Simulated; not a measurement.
# Optical response of Sr2GaSbO6, part 2 of 2

Aim: the dielectric function of Sr2GaSbO6, and the optical constants that follow from it.

DFT, PBE, plane-wave PAW, default files, scalar-relativistic, independent-particle optical response without local fields.

So far, electronic dielectric constant ε∞, mean over x, y and z (by symmetry where fewer were run): step 3 (spectrum) 4.66.

### Step 4. Static response with local fields

Perturbation theory gives the static response with local fields and the functional's kernel, and it needs no empty bands.

This step: DFT, PBE, plane-wave PAW, default files, scalar-relativistic, static field response by perturbation theory with local fields.

File input.yaml:

```yaml
crystal:
  lattice:
    - [0.0, 3.988719, 3.988719]
    - [3.988719, 0.0, 3.988719]
    - [3.988719, 3.988719, 0.0]
  atoms:
    - { symbol: Sb, position: [0.5, 0.5, 0.5] }
    - { symbol: Sr, position: [0.75, 0.75, 0.75] }
    - { symbol: Sr, position: [0.25, 0.25, 0.25] }
    - { symbol: Ga, position: [0.0, 0.0, 0.0] }
    - { symbol: O, position: [0.250112, 0.749888, 0.749888] }
    - { symbol: O, position: [0.250112, 0.749888, 0.250112] }
    - { symbol: O, position: [0.749888, 0.250112, 0.250112] }
    - { symbol: O, position: [0.749888, 0.749888, 0.250112] }
    - { symbol: O, position: [0.250112, 0.250112, 0.749888] }
    - { symbol: O, position: [0.749888, 0.250112, 0.749888] }
kpoints:
  mp_grid: { grid: [5, 5, 5] }
scf:
  occupations: { method: fixed }
hamiltonian:
  xc: pbe
  pseudopotentials: { kind: paw }
dielectric: {}
```

Started as:

```
$ dft run input.yaml --threads 4 --pin off --max-ram 8192MiB --backend cpu --events-out ev --progress --plain --runs-dir out
```

Numbers of over 12 decimals in the logs are rounded to 6 here.

What it wrote:

```text
[...]
Crystal: 10 atoms, lattice volume = 126.920 Å³
Basis set: ecut = 420 eV, 2445 PW (Γ), exchange–correlation on 80×80×80 points (8 copies of the dense FFT grid, shifted against one another)
Bands: 52, of which v1, the nominal top of the filled ones, is band 42 counted from 1 (41 counted from 0)
Symmetry: 48 space group operations
k-points: 18 of 125 (irreducible under 8 space group operations, time reversal used)
[...]
SCF iter   1: F=—  HF=-20767.373626 eV  |F-HF|=—  |Δ(HF+E_count)|=         —  Δρ=1.16e-3  dr2=1.18e-3  ethr=1.77e-3  ⟨swp⟩=5.4  Hψ=3658  notcnv=0  defer=134
[...]
SCF iter  10: F=-20767.377424 eV  HF=-20767.377424 eV  |F-HF|=0.00e0  |Δ(HF+E_count)|=  6.55e-11  Δρ=4.19e-8  dr2=1.41e-12  ethr=1.00e-12  ⟨swp⟩=15.0  Hψ=4434  notcnv=0
SCF 1 converged in 10 iterations: F = -20767.377424 eV  dr2 = 1.41e-12
[...]
DFPT response loops at Γ: preconditioner auto → Resta (q_TF=auto, 2.547 Å⁻¹)  ε∞=9.0 (no band partly filled); β = 1.00, the filter's whole step (`scf.mixing.beta` (0.50) is not read by the response loops at its default; to damp them type it under 1.00, their step now; it binds the ground state too); Broyden in place of MSR1
── the response to a field inside a basis, on 6×6×6 k-points: an SCF that follows is theirs, and a resumed run solves both again ──
Bands: 43, of which v1, the nominal top of the filled ones, is band 42 counted from 1 (41 counted from 0)
k-points: 28 of 216 (irreducible under 12 space group operations)
[...]
Eigensolver: Dense (28 Hₖ)
SCF iter   1: F=—  HF=-20767.150931 eV  |F-HF|=—  |Δ(HF+E_count)|=         —  Δρ=5.48e-4  dr2=1.19e-4  ethr=1.00e-1
[...]
SCF iter   5: F=-20767.151048 eV  HF=-20767.151048 eV  |F-HF|=9.92e-9  |Δ(HF+E_count)|=   1.76e-7  Δρ=5.12e-6  dr2=4.39e-8  ethr=5.12e-10
SCF 1 converged in 5 iterations: F = -20767.151048 eV  dr2 = 4.39e-8
[...]
SCF converged after 10 iterations
Free energy (F): -20767.377424 eV
[...]
Internal energy: -20767.377424 eV  (E = F + TS)
E sigma→0 (E₀):  -20767.377424 eV
Fermi energy:    9.498759 eV
[...]
--- Band table (eV; the first three rows and the last of 18) ---
  k-point 0: bands = [... 38 lower, 8.6922, 9.4988, 9.4988, 9.4988, 10.2441, 14.9228, 14.9228, 15.1282, ... 6 higher]
  k-point 1: bands = [... 38 lower, 8.6886, 9.2420, 9.2420, 9.3800, 11.3055, 15.2462, 15.3556, 15.3556, ... 6 higher]
  k-point 2: bands = [... 38 lower, 8.7260, 8.9551, 8.9551, 9.0900, 12.9395, 14.8038, 16.2463, 16.2463, ... 6 higher]
  k-point 17: bands = [... 38 lower, 8.3241, 8.4655, 8.7923, 9.1026, 14.0735, 15.7526, 16.7050, 17.0888, ... 6 higher]
--- Dielectric response (ions clamped): 3 representative field directions + reference, inside a basis on a mesh of 216 k-points (Σ response iterations 18) ---
  ε∞ (high-frequency dielectric tensor):
        4.546457     0.000000     0.000000
        0.000000     4.546457    -0.000000
        0.000000    -0.000000     4.546457
  Born effective charges Z* (e; rows j = field, columns β = displacement):
    site 0:
         4.64975    0.00000    0.00000
         0.00000    4.64975   -0.00000
         0.00000    0.00000    4.64975
    site 1:
         2.57802    0.00000    0.00000
        -0.00000    2.57802   -0.00000
         0.00000   -0.00000    2.57802
    site 2:
         2.57802    0.00000    0.00000
        -0.00000    2.57802   -0.00000
         0.00000    0.00000    2.57802
    site 3:
         3.91549    0.00000   -0.00000
        -0.00000    3.91549   -0.00000
         0.00000   -0.00000    3.91549
    site 4:
        -3.45398   -0.00000    0.00000
        -0.00000   -1.70333   -0.00000
        -0.00000   -0.00000   -1.70333
    site 5:
        -1.70333   -0.00000    0.00000
        -0.00000   -3.45398    0.00000
        -0.00000    0.00000   -1.70333
    site 6:
        -3.45398   -0.00000    0.00000
         0.00000   -1.70333   -0.00000
         0.00000    0.00000   -1.70333
    site 7:
        -1.70333    0.00000   -0.00000
         0.00000   -1.70333   -0.00000
        -0.00000   -0.00000   -3.45398
    site 8:
        -1.70333    0.00000   -0.00000
        -0.00000   -1.70333    0.00000
        -0.00000    0.00000   -3.45398
    site 9:
        -1.70333    0.00000    0.00000
         0.00000   -3.45398    0.00000
        -0.00000   -0.00000   -1.70333
  Z* charge neutrality: 1.585e-2 e pre-enforcement
  solved inside a basis spanned on kpoints, on 6×6×6 k-points, its susceptibility summed on 10×10×10: ε∞ is read to err by 2.3e-2, Z* by 2.1e-2 e (field_mesh: kpoints solves on kpoints); Z* is corrected for what the basis lacks
```

It took 2.6 min on 4 threads of Arm Neoverse N1, shared host; peak memory 0.97 GiB.

Read-outs, printed or worked out from the files:

```
electronic dielectric constant ε∞, mean over x, y and z (by symmetry where fewer were run) : 4.546
```

ε∞ with local fields:

```
4.55 0.00 0.00
0.00 4.55 0.00
0.00 0.00 4.55
```

Diagonal elements. Born, by row:

```tsv
atom	Z*xx (e)	Z*yy (e)	Z*zz (e)
Sb1	4.65	4.65	4.65
Sr2	2.578	2.578	2.578
Sr3	2.578	2.578	2.578
Ga4	3.915	3.915	3.915
O5	-3.454	-1.703	-1.703
O6	-1.703	-3.454	-1.703
O7	-3.454	-1.703	-1.703
O8	-1.703	-1.703	-3.454
O9	-1.703	-1.703	-3.454
O10	-1.703	-3.454	-1.703
```

The ε∞ with local fields is isotropic, 4.55.

### Step 5. What came out

```
gap on the path                                                                                                                                     : 0.745 eV
least direct gap on the path                                                                                                                        : 0.745 eV
electronic dielectric constant ε∞, mean over x, y and z (by symmetry where fewer were run) (independent particles)                                  : 4.66
absorption onset, first axis (α over 10⁴ cm⁻¹, or the direct gap if that lies higher)                                                               : 1.58 eV
main peak of Im epsilon, first axis                                                                                                                 : 7.66 eV
photocurrent from vertical transitions in a film 500 nm thick on a perfect mirror (two passes), AM1.5G, no front reflection, all carriers collected : 26.5 mA/cm²
electronic dielectric constant ε∞, mean over x, y and z (by symmetry where fewer were run) (static response with local fields)                      : 4.55
```

**Reading.** At this level (PBE, independent particles) Sr2GaSbO6 has ε∞ = 4.66 (4.55 with local fields) and n = 2.18 at 1550 nm; absorption sets in near 1.6 eV, and Im ε peaks at 7.7 eV. The gap on the path is direct, 0.75 eV. The absorption coefficient passes 10⁴ cm⁻¹ only at 1.58 eV, 0.84 eV above the least direct gap: the lowest transitions are weak or forbidden for this polarisation, or few states take part. Distinct maxima of Im ε, read by a parabola through the highest points, lie at 7.66 eV (6.8), 9.08 eV (5.4), 10.68 eV (3.4) and 12.96 eV (3.4). The f-sum over the summed bands holds 46.1 of the cell's 84 electrons outside the frozen cores, 48 of which lie in bands more than 12 eV below the Fermi level, whose transitions come at higher energies. Up to 15 eV the strength has a mean oscillator energy of 8.2 eV, and these transitions give 80 % of ε∞ − 1 along x; the rest comes from higher ones. A polished face would reflect 15 % of daylight and look grey (CIE x = 0.318, y = 0.333 under D65). With local fields and the functional's kernel the static response is 4.55 against 4.66 for independent particles (-3 %). In the base spectrum excitons and phonon-assisted transitions are missing, and so are local fields; PBE gaps are as a rule too small, which pulls the onset down and ε∞ up. In the base run ε includes the program's bounded estimate of what the bands above those summed add. Spin-orbit coupling is left out although heavy atoms are present.

[Logs are printed without paths, hosts, clocks, repeated set-up lines and the standing remarks that a program may print on its own settings, such as how far it seeks lower states.]

[Hosts, paths, dates, database ids (printed as entryN), source tags and the programs' standing remarks are cut or masked in the printed files.]
